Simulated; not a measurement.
## V_H (−1) in a 64-atom cell of AlH3 (R-3c)

Wanted: the geometry of V_H at charge −1 in AlH3 (R-3c), and the states that it brings. We take a cell of 64 host atoms with 1 H taken out.

Main program and level: unnamed code; plane-wave PAW DFT, r2SCAN; relaxation and single points of a defect supercell at fixed charge in a uniform background.

**1. Starting point**

The cell holds 63 atoms: 16 Al and 47 H. Cell: a = 9.364 Å, b = 9.364 Å, c = 9.364 Å, α = 56.5°, β = 56.5°, γ = 56.5°. It derives from AlH3 (space group R-3c). Nearest the centre at fractional (0.375, 0.561, 0.689): Al57 at 1.71 Å, Al25 at 1.71 Å, H28 at 2.41 Å, H23 at 2.41 Å, H30 at 2.41 Å, H13 at 2.41 Å, H55 at 2.42 Å, H27 at 2.42 Å. The cell carries charge −1.

Screening for the image-charge correction: ε∞ = (4.62, 4.62, 4.82), ε0 = (11.29, 11.29, 13.67), computed on the host (DFPT, PBEsol).

The cell's shortest repeat is 8.9 Å.

**2. Relaxing the atoms, r2SCAN**

Each atom starts 0.05 Å or so off its site in a random direction: a symmetric start keeps its symmetry, and would miss off-centre moves and Jahn–Teller distortions. Forces are taken at the zone centre alone. The cell holds 1 electron more than the neutral one, with a uniform background that keeps it neutral on the whole.

qm1.relax/input.yaml

```yaml
crystal:
  lattice:
    - [4.43282731, 2.55929407, 7.84086129]
    - [-4.43282731, 2.55929407, 7.84086129]
    - [0.0, -5.11858805, 7.84086132]
  atoms:
    - { symbol: Al, position: [0.25, 0.25, 0.25] }
    - { symbol: Al, position: [0.0, 0.0, 0.0] }
    - { symbol: H, position: [0.18866411, 0.375, 0.06133589] }
    - { symbol: H, position: [0.375, 0.06133589, 0.18866411] }
    - { symbol: H, position: [0.43866411, 0.31133589, 0.125] }
    - { symbol: H, position: [0.125, 0.43866411, 0.31133589] }
    - { symbol: H, position: [0.31133589, 0.125, 0.43866411] }
    - { symbol: H, position: [0.06133589, 0.18866411, 0.375] }
    - { symbol: Al, position: [0.25, 0.25, 0.75] }
    - { symbol: Al, position: [0.0, 0.0, 0.5] }
    - { symbol: H, position: [0.18866411, 0.375, 0.56133589] }
    - { symbol: H, position: [0.375, 0.06133589, 0.68866411] }
    - { symbol: H, position: [0.43866411, 0.31133589, 0.625] }
    - { symbol: H, position: [0.125, 0.43866411, 0.81133589] }
    - { symbol: H, position: [0.31133589, 0.125, 0.93866411] }
    - { symbol: H, position: [0.06133589, 0.18866411, 0.875] }
    - { symbol: Al, position: [0.25, 0.75, 0.25] }
    - { symbol: Al, position: [0.0, 0.5, 0.0] }
    - { symbol: H, position: [0.18866411, 0.875, 0.06133589] }
    - { symbol: H, position: [0.375, 0.56133589, 0.18866411] }
    - { symbol: H, position: [0.43866411, 0.81133589, 0.125] }
    - { symbol: H, position: [0.125, 0.93866411, 0.31133589] }
    - { symbol: H, position: [0.31133589, 0.625, 0.43866411] }
    - { symbol: H, position: [0.06133589, 0.68866411, 0.375] }
    - { symbol: Al, position: [0.25, 0.75, 0.75] }
    - { symbol: Al, position: [0.0, 0.5, 0.5] }
    - { symbol: H, position: [0.18866411, 0.875, 0.56133589] }
    - { symbol: H, position: [0.43866411, 0.81133589, 0.625] }
    - { symbol: H, position: [0.125, 0.93866411, 0.81133589] }
    - { symbol: H, position: [0.31133589, 0.625, 0.93866411] }
    - { symbol: H, position: [0.06133589, 0.68866411, 0.875] }
    - { symbol: Al, position: [0.75, 0.25, 0.25] }
    - { symbol: Al, position: [0.5, 0.0, 0.0] }
    - { symbol: H, position: [0.68866411, 0.375, 0.06133589] }
    - { symbol: H, position: [0.875, 0.06133589, 0.18866411] }
    - { symbol: H, position: [0.93866411, 0.31133589, 0.125] }
    - { symbol: H, position: [0.625, 0.43866411, 0.31133589] }
    - { symbol: H, position: [0.81133589, 0.125, 0.43866411] }
    - { symbol: H, position: [0.56133589, 0.18866411, 0.375] }
    - { symbol: Al, position: [0.75, 0.25, 0.75] }
    - { symbol: Al, position: [0.5, 0.0, 0.5] }
    - { symbol: H, position: [0.68866411, 0.375, 0.56133589] }
    - { symbol: H, position: [0.875, 0.06133589, 0.68866411] }
    - { symbol: H, position: [0.93866411, 0.31133589, 0.625] }
    - { symbol: H, position: [0.625, 0.43866411, 0.81133589] }
    - { symbol: H, position: [0.81133589, 0.125, 0.93866411] }
    - { symbol: H, position: [0.56133589, 0.18866411, 0.875] }
    - { symbol: Al, position: [0.75, 0.75, 0.25] }
    - { symbol: Al, position: [0.5, 0.5, 0.0] }
    - { symbol: H, position: [0.68866411, 0.875, 0.06133589] }
    - { symbol: H, position: [0.875, 0.56133589, 0.18866411] }
    - { symbol: H, position: [0.93866411, 0.81133589, 0.125] }
    - { symbol: H, position: [0.625, 0.93866411, 0.31133589] }
    - { symbol: H, position: [0.81133589, 0.625, 0.43866411] }
    - { symbol: H, position: [0.56133589, 0.68866411, 0.375] }
    - { symbol: Al, position: [0.75, 0.75, 0.75] }
    - { symbol: Al, position: [0.5, 0.5, 0.5] }
    - { symbol: H, position: [0.68866411, 0.875, 0.56133589] }
    - { symbol: H, position: [0.875, 0.56133589, 0.68866411] }
    - { symbol: H, position: [0.93866411, 0.81133589, 0.625] }
    - { symbol: H, position: [0.625, 0.93866411, 0.81133589] }
    - { symbol: H, position: [0.81133589, 0.625, 0.93866411] }
    - { symbol: H, position: [0.56133589, 0.68866411, 0.875] }
  host:
    repeats: [2, 2, 2]
    atoms:
      - { symbol: Al, position: [0.5, 0.5, 0.5] }
      - { symbol: Al, position: [0.0, 0.0, 0.0] }
      # ... 6 more atoms of the perfect host
total_charge: -1
basis:
  ecutwfc: 500
  xc_grid: 2
hamiltonian:
  xc: r2scan
kpoints:
  mp_grid: { grid: [1, 1, 1] }
scf:
  occupations: { method: fixed }
  max_iter: 80
output:
  forces: true
  charged_corrections:
    epsilon: [4.62, 4.62, 4.82]
    static_epsilon: [11.29, 11.29, 13.67]
    defect_position: [0.375, 0.55869, 0.69131]
relax:
  f_tol: 0.03
  max_steps: 80
  random_displacement: { amplitude: 0.05, seed: 4256 }
checkpoint:
  write: "../qm1.relax.run"
  compress: false
  write_wavefunctions: true
  write_every: 100000
```

Command:

```sh
$ dft run input.yaml --threads 2 --pin off --max-ram 3768MiB --backend cpu --events-out ev --progress --plain --runs-dir out
```

Numbers of over 12 decimals in the logs are rounded to 6 here.

The log of the run:

```text
[... repeated set-up lines and file paths are left out, and long positions are rounded to six places ...]
Engine: dft, aarch64-unknown-linux-gnu
Pseudopotentials: kind: paw
Pseudopotential: Al, paw, valence charge 3, recommended cutoff 500 eV (meta_gga), Al.paw
Pseudopotential: H, paw, valence charge 1, recommended cutoff 500 eV (meta_gga), H.paw
Functional definition: r2SCAN
  parameter k0 = 0.174
  parameter k1 = 0.065
  parameter a1 = 4.9479
  exchange = r2scan_x(k0 = k0, k1 = k1, a1 = a1)
  correlation = r2scan_c
Crystal: 63 atoms, lattice volume = 533.723 Å³
Basis set: ecut = 500 eV, 13541 PW (Γ), exchange–correlation on 144×144×144 points (8 copies of the dense FFT grid, shifted against one another)
Bands: 111, of which v1, the nominal top of the filled ones, is band 48 counted from 1 (47 counted from 0)
Symmetry: 1 space group operations
k-points: 1
Non-local potential: Al, projectors of the file, l = 0: 2, l = 1: 2, l = 2: 1
Non-local potential: H, projectors of the file, l = 0: 2, l = 1: 1
PAW form: soft (Blöchl's): semilocal exchange-correlation on the pseudo side does not see the compensation charge
PAW frozen core: Al, regenerated for the run's functional (the file was generated under x = pbe(κ = 0.804, μ = 0.219515), c = pbe(β = 0.066725))
PAW one-centre angular grid: Al, 302 points (default); XC on 160 Gauss nodes
PAW one-centre angular grid: H, 302 points (default); XC on 160 Gauss nodes
Initial density: superposition of atomic densities (neutral atoms scaled as one to the charged cell's electrons: chi_scale 0, normalization atom), corrected by the library's trained network
Initial wavefunctions: pseudopotential atomic-orbital guess
Functional: x = r2scan, c = r2scan; τ floored in thin density (d = 2e-4 eV/Å³)
SCF iter   1: F=—  HF=-9392.485378 eV  |F-HF|=—  |Δ(HF+E_count)|=         —  Δρ=9.32e-3  dr2=1.82e0  dr2_τ=2.75e-1  ethr=1.77e-3  ⟨swp⟩=5.0  Hψ=381  notcnv=0  defer=56
preconditioner: auto → Resta (q_TF=auto, 2.050 Å⁻¹)  ε∞=2.6  [insulator: Δε(μ)=0.170 eV  Ē_g=12.378 eV  n_scr=70 (ndim 8)  ℏωp=15.7 eV  f_vac=0.000  ε∞_Penn≈2.6]
SCF iter   2: F=—  HF=-9392.835469 eV  |F-HF|=—  |Δ(HF+E_count)|=   3.50e-1  Δρ=9.66e-3  dr2=2.70e0  dr2_τ=5.99e-3  ethr=1.77e-3  ⟨swp⟩=3.0  Hψ=173  notcnv=0  defer=56
SCF iter   3: F=—  HF=-9392.536045 eV  |F-HF|=—  |Δ(HF+E_count)|=   2.99e-1  Δρ=4.27e-3  dr2=1.79e-1  dr2_τ=4.36e-4  ethr=1.77e-3  ⟨swp⟩=2.0  Hψ=57  notcnv=0  defer=57
SCF iter   4: F=—  HF=-9392.523026 eV  |F-HF|=—  |Δ(HF+E_count)|=   1.30e-2  Δρ=1.77e-3  dr2=3.46e-2  dr2_τ=1.64e-4  ethr=1.87e-4  ⟨swp⟩=3.0  Hψ=94  notcnv=0  defer=61
SCF iter   5: F=—  HF=-9392.531532 eV  |F-HF|=—  |Δ(HF+E_count)|=   8.51e-3  Δρ=4.60e-3  dr2=5.20e-1  dr2_τ=4.27e-4  ethr=3.60e-5  ⟨swp⟩=2.0  Hψ=58  notcnv=0  defer=61  recentre
SCF iter   6: F=—  HF=-9392.589894 eV  |F-HF|=—  |Δ(HF+E_count)|=   5.84e-2  Δρ=7.81e-3  dr2=1.44e0  dr2_τ=1.20e-3  ethr=3.60e-5  ⟨swp⟩=2.0  Hψ=85  notcnv=0  defer=61
SCF iter   7: F=—  HF=-9392.538779 eV  |F-HF|=—  |Δ(HF+E_count)|=   5.11e-2  Δρ=5.27e-3  dr2=6.87e-1  dr2_τ=5.67e-4  ethr=3.60e-5  ⟨swp⟩=2.0  Hψ=121  notcnv=0  defer=61
SCF iter   8: F=—  HF=-9392.538054 eV  |F-HF|=—  |Δ(HF+E_count)|=   7.26e-4  Δρ=5.58e-3  dr2=7.65e-1  dr2_τ=6.26e-4  ethr=3.60e-5  ⟨swp⟩=2.0  Hψ=58  notcnv=0  defer=60
SCF iter   9: F=—  HF=-9392.523490 eV  |F-HF|=—  |Δ(HF+E_count)|=   1.46e-2  Δρ=9.87e-4  dr2=1.92e-2  dr2_τ=2.29e-4  ethr=3.60e-5  ⟨swp⟩=2.0  Hψ=58  notcnv=0  defer=60
SCF iter  10: F=—  HF=-9392.524975 eV  |F-HF|=—  |Δ(HF+E_count)|=   1.49e-3  Δρ=6.45e-4  dr2=5.10e-3  dr2_τ=5.65e-6  ethr=2.00e-5  ⟨swp⟩=2.0  Hψ=58  notcnv=0  defer=60
SCF iter  11: F=—  HF=-9392.525358 eV  |F-HF|=—  |Δ(HF+E_count)|=   3.83e-4  Δρ=1.46e-3  dr2=5.08e-2  dr2_τ=4.12e-5  ethr=5.31e-6  ⟨swp⟩=1.0  Hψ=55  notcnv=0  defer=61  recentre
SCF iter  12: F=—  HF=-9392.524744 eV  |F-HF|=—  |Δ(HF+E_count)|=   6.14e-4  Δρ=8.82e-4  dr2=1.70e-2  dr2_τ=1.38e-5  ethr=5.31e-6  ⟨swp⟩=1.0  Hψ=55  notcnv=0  defer=61
SCF iter  13: F=—  HF=-9392.524229 eV  |F-HF|=—  |Δ(HF+E_count)|=   5.15e-4  Δρ=3.35e-4  dr2=1.82e-3  dr2_τ=1.19e-6  ethr=5.31e-6  ⟨swp⟩=2.0  Hψ=56  notcnv=0  defer=61
SCF iter  14: F=—  HF=-9392.524107 eV  |F-HF|=—  |Δ(HF+E_count)|=   1.22e-4  Δρ=2.63e-4  dr2=1.53e-3  dr2_τ=1.15e-6  ethr=1.90e-6  ⟨swp⟩=1.0  Hψ=111  notcnv=0  defer=61
SCF iter  15: F=—  HF=-9392.524053 eV  |F-HF|=—  |Δ(HF+E_count)|=   5.42e-5  Δρ=4.97e-5  dr2=5.25e-5  dr2_τ=6.06e-8  ethr=1.59e-6  ⟨swp⟩=2.0  Hψ=56  notcnv=0  defer=61
SCF iter  16: F=-9392.524043 eV  HF=-9392.524053 eV  |F-HF|=1.03e-5  |Δ(HF+E_count)|=   3.75e-7  Δρ=2.53e-5  dr2=1.48e-5  dr2_τ=1.67e-8  ethr=2.34e-8  ⟨swp⟩=4.0  Hψ=251  notcnv=0
SCF 1 converged in 16 iterations: F = -9392.524043 eV  dr2 = 1.48e-5
  greatest PAW one-centre occupation: 0.441 electrons in one spin orbital (limit 2), on the Al atom at site 24 (counted from 0), in its partial waves of l = 0
relax step   1: F+E_penalty+E_count = -9392.52404285 eV  Δ(F+E_penalty+E_count) = +0.000e0 eV  max|allowed force component| = 1.057e0 eV/Å  Δτ_max = 0.0000 Å  (16 SCF iters, dr2 threshold 2.25e-5 eV, accepted)
[... the SCF cycles and remarks between the steps are left out from here to the last step ...]
relax step   2: F+E_penalty+E_count = -9393.20612375 eV  Δ(F+E_penalty+E_count) = -6.821e-1 eV  max|allowed force component| = 5.497e-1 eV/Å  Δτ_max = 0.1617 Å  (7 SCF iters, dr2 threshold 6.98e-5 eV, accepted)
relax step   3: F+E_penalty+E_count = -9393.43297654 eV  Δ(F+E_penalty+E_count) = -2.269e-1 eV  max|allowed force component| = 6.303e-1 eV/Å  Δτ_max = 0.0825 Å  (6 SCF iters, dr2 threshold 1.89e-5 eV, accepted)
relax step   4: F+E_penalty+E_count = -9393.63113668 eV  Δ(F+E_penalty+E_count) = -1.982e-1 eV  max|allowed force component| = 5.708e-1 eV/Å  Δτ_max = 0.1953 Å  (5 SCF iters, dr2 threshold 1.00e-4 eV, accepted)
relax step   5: F+E_penalty+E_count = -9393.74918940 eV  Δ(F+E_penalty+E_count) = -1.181e-1 eV  max|allowed force component| = 2.848e-1 eV/Å  Δτ_max = 0.0810 Å  (4 SCF iters, dr2 threshold 1.00e-4 eV, accepted)
relax step   6: F+E_penalty+E_count = -9393.76565231 eV  Δ(F+E_penalty+E_count) = -1.646e-2 eV  max|allowed force component| = 3.585e-1 eV/Å  Δτ_max = 0.1246 Å  (5 SCF iters, dr2 threshold 2.02e-5 eV, accepted)
relax step   7: F+E_penalty+E_count = -9393.80027835 eV  Δ(F+E_penalty+E_count) = -3.463e-2 eV  max|allowed force component| = 1.029e-1 eV/Å  Δτ_max = 0.0824 Å  (5 SCF iters, dr2 threshold 3.20e-5 eV, accepted)
SCF iter   1: F=—  HF=-9393.813618 eV  |F-HF|=—  |Δ(HF+E_count)|=         —  Δρ=2.52e-3  dr2=2.63e-2  dr2_τ=1.26e-3  ethr=3.18e-4  ⟨swp⟩=4.0  Hψ=208  notcnv=0  defer=56
SCF iter   2: F=—  HF=-9393.809519 eV  |F-HF|=—  |Δ(HF+E_count)|=   4.10e-3  Δρ=1.36e-3  dr2=6.86e-3  dr2_τ=7.34e-5  ethr=2.73e-5  ⟨swp⟩=2.0  Hψ=121  notcnv=0  defer=61
SCF iter   3: F=—  HF=-9393.808975 eV  |F-HF|=—  |Δ(HF+E_count)|=   5.44e-4  Δρ=9.54e-5  dr2=4.81e-5  dr2_τ=7.87e-7  ethr=7.15e-6  ⟨swp⟩=3.0  Hψ=95  notcnv=0  defer=61
SCF iter   4: F=—  HF=-9393.809103 eV  |F-HF|=—  |Δ(HF+E_count)|=   1.28e-4  Δρ=2.28e-5  dr2=2.36e-6  dr2_τ=5.31e-8  ethr=5.01e-8  ⟨swp⟩=2.0  Hψ=102  notcnv=0  defer=56
SCF iter   5: F=-9393.809106 eV  HF=-9393.809106 eV  |F-HF|=5.31e-8  |Δ(HF+E_count)|=   2.95e-6  Δρ=3.55e-6  dr2=4.73e-8  dr2_τ=1.55e-9  ethr=1.04e-10  ⟨swp⟩=3.0  Hψ=296  notcnv=0
SCF 8 converged in 5 iterations: F = -9393.809106 eV  dr2 = 4.73e-8
relax step   8: F+E_penalty+E_count = -9393.80910598 eV  Δ(F+E_penalty+E_count) = -8.828e-3 eV  max|allowed force component| = 2.707e-2 eV/Å  Δτ_max = 0.0405 Å  (5 SCF iters, accepted)
NSCF: frozen V_eff on 1 k-points
the band table was solved once a step of the walk had ended and its energy, with any forces and stress, was formed, with the checks that follow a solve (787 applications of the Hamiltonian). They found nothing against the state; [...]
iter 1 solved again at ethr=4.93e-11 eV; its pass at ethr=3.10e-3 eV (dr2=4.73e-8 eV) is discarded
SCF iter   1: F=—  HF=-9393.809106 eV  |F-HF|=—  |Δ(HF+E_count)|=         —  Δρ=3.55e-6  dr2=4.73e-8  dr2_τ=1.55e-9  ethr=4.93e-11  ⟨swp⟩=1.0  Hψ=310  notcnv=0
SCF iter   2: F=-9393.809106 eV  HF=-9393.809106 eV  |F-HF|=2.20e-8  |Δ(HF+E_count)|=   3.92e-8  Δρ=2.08e-6  dr2=1.60e-8  dr2_τ=4.21e-10  ethr=4.93e-11  ⟨swp⟩=3.0  Hψ=210  notcnv=0
SCF 9 converged in 2 iterations: F = -9393.809106 eV  dr2 = 1.60e-8
NSCF: frozen V_eff on 1 k-points
the band table was solved once a step of the walk had ended and its energy, with any forces and stress, was formed, with the checks that follow a solve (462 applications of the Hamiltonian). They found nothing against the state; [...]
SCF converged after 2 iterations
Free energy (F): -9393.809106 eV
Harris-Foulkes:  -9393.809106 eV  (|F-HF|=2.20e-8)
Internal energy: -9393.809106 eV  (E = F + TS)
E sigma→0 (E₀):  -9393.809106 eV
Fermi energy:    2.886887 eV
--- Per-component energies (eV) ---
  E_band       = -216.370039
  E_kinetic    = 1074.117824
  E_local      = -724.194016  (includes V_loc(G=0)·N_el)
  E_nonlocal   = 214.850836
  E_hartree    = 191.408049
  E_xc         = -1038.782030
  E_vxc        = -1122.116608  (∫ρ·V_xc dr)
  E_paw        = -7594.949488  (= ΣΔE_a)
  E_vpaw       = -87.820653  (= ΣTr[D̂ρ^β])
  E_aug_tail   = -0.022582  (compensation charges beyond the density's cutoff)
  E_vtau       = 45.999067  (kinetic-family band-sum trace: ∫τ·v_τ [+ j·A + Jᵃ·Aᵃ] dr)
  E_ewald      = -1515.275971
  E_core_change = -0.961729  (= ΣΔE_core)
  E_smearing   = -0.000000  (= −TS)
  E_closure    = 0.000000  (closes the sum)
  E_deformation_potential = -10.194547  (in the stress; not in F)
  Σ components = -9393.809106   (vs F -9393.809106, Δ=0.00e0)
--- Forces (eV/Å), atoms counted from 1 ---
  atom   1  Al     0.00256766    -0.00510653     0.00703653
  atom   2  Al    -0.00652834     0.00189169    -0.00309411
  [... 10 atoms left out ...]
  atom  13  H      0.00093011    -0.00504589     0.00887766
  [... 9 atoms left out ...]
  atom  23  H      0.02022956    -0.02050679     0.00300999
  [... 1 atom left out ...]
  atom  25  Al    -0.01128576    -0.00233976     0.01249681
  [... 1 atom left out ...]
  atom  27  H     -0.00949770     0.00456321     0.02708629
  atom  28  H      0.00725136    -0.00088141    -0.01207987
  [... 1 atom left out ...]
  atom  30  H     -0.02260776     0.00369058    -0.02577981
  atom  31  H      0.00228997     0.00230941     0.00067442
  [... 10 atoms left out ...]
  atom  42  H     -0.00290263     0.00541345    -0.00264147
  [... 12 atoms left out ...]
  atom  55  H     -0.00081824     0.02017856     0.00434766
  [... 1 atom left out ...]
  atom  57  Al    -0.00134834     0.02484256    -0.02165683
  [... 6 atoms left out ...]
  max |Σ_I F_I| component: 3.50e-4 eV/Å
--- Charged-cell corrections in eV (Makov–Payne, q = -1.000 e, ε = [11.290, 11.290, 13.670]) ---
  F (periodic)     = -9393.809106  (uncorrected; the corrections below are reported, never added to it)
  E_corr1          = +0.213037  (monopole, q²α_M/2ε̄L, of the cell on which ε is isotropic)
  F Makov-Payne    = -9393.596068  (F + E_corr1; no measured alignment; for a localised charge, not one spread in a band: unchecked)
  no potential alignment in this run, which stands beside a crystal: run the host's input off dft write-host-input, and read the two finished runs by dft place-levels (neither reads a slab, a wire or a sheet, whose cell leaves a vacuum)
--- Band table (eV) ---
  k-point 0: bands = ["-8.0421", "-5.9044", "-5.8923", "-5.6834", [... 103 left out ...] "12.5547", "12.8241", "13.0943", "13.5744"]
--- Relaxed structure (8 steps of the walk, 8 accepted, 0 SCFs on fresh bases) ---
  F+E_penalty+E_count = -9393.80910598 eV   max|allowed force component| = 2.707e-2 eV/Å
  atoms:
    - { symbol: Al, position: [0.250017, 0.251493, 0.249433] }
    - { symbol: Al, position: [0.006538, -0.005085, -0.006211] }
    [... 10 atoms left out ...]
    - { symbol: H, position: [0.440484, 0.306458, 0.630758] }
    [... 9 atoms left out ...]
    - { symbol: H, position: [0.300150, 0.632418, 0.443223] }
    [... 1 atom left out ...]
    - { symbol: Al, position: [0.273003, 0.716400, 0.738676] }
    [... 1 atom left out ...]
    - { symbol: H, position: [0.192711, 0.878306, 0.550630] }
    - { symbol: H, position: [0.449627, 0.807682, 0.620020] }
    [... 1 atom left out ...]
    - { symbol: H, position: [0.310064, 0.619439, 0.944786] }
    - { symbol: H, position: [0.057913, 0.689385, 0.876632] }
    [... 10 atoms left out ...]
    - { symbol: H, position: [0.691753, 0.374078, 0.561618] }
    [... 12 atoms left out ...]
    - { symbol: H, position: [0.557298, 0.699306, 0.371492] }
    [... 1 atom left out ...]
    - { symbol: Al, position: [0.476818, 0.512232, 0.535017] }
    [... 6 atoms left out ...]
```

Run time: 63 s. Hardware: 2 threads of Arm Neoverse V2, shared host; peak memory 0.77 GiB; 2.1 min of CPU time.

The steps of the relaxation:

```tsv
step	energy less that of the first step (eV)	largest force component (eV/Å)
1	0.0000	1.0570
2	-0.6821	0.5497
3	-0.9089	0.6303
4	-1.1071	0.5708
5	-1.2251	0.2848
6	-1.2416	0.3585
7	-1.2762	0.1029
8	-1.2851	0.0271
```

The atoms that moved most (Å, from the sites as typed, ahead of the random displacement, the mean shift of all atoms taken out):

```tsv
atom	dx	dy	dz	length
Al57	-0.155	-0.208	0.183	0.317
Al25	0.253	0.030	-0.178	0.311
H29	0.122	-0.023	-0.070	0.143
H37	-0.042	-0.116	0.062	0.138
H22	-0.077	0.058	-0.053	0.111
H53	-0.011	0.092	0.049	0.104
H23	-0.080	-0.034	0.000	0.087
H28	0.067	0.043	0.012	0.081
```

The largest force component ends at 0.0271 eV/Å, within the tolerance of 0.03 eV/Å. The energy fell by 1.29 eV, counted from the randomly displaced start.

Neighbours of the ideal centre at the end:

```tsv
atom	distance (Å)
Al57	1.387
Al25	1.402
H23	2.406
H13	2.411
H28	2.423
H30	2.425
H42	2.440
H31	2.446
H27	2.450
H55	2.451
```

(Part 1 of 2 ends here.)

[Logs are printed without paths, hosts, clocks, repeated set-up lines and the standing remarks that a program may print on its own settings, such as how far it seeks lower states.]

[Hosts, paths, dates, database ids (printed as entryN), source tags and the programs' standing remarks are cut or masked in the printed files.]

[A defect's name tells the site on which it was built; relaxed atoms can leave that site.]

[For some hosts the program warned that the k-mesh of the response run may be too coarse for force constants and the static dielectric constant; such warnings are not shown here.]
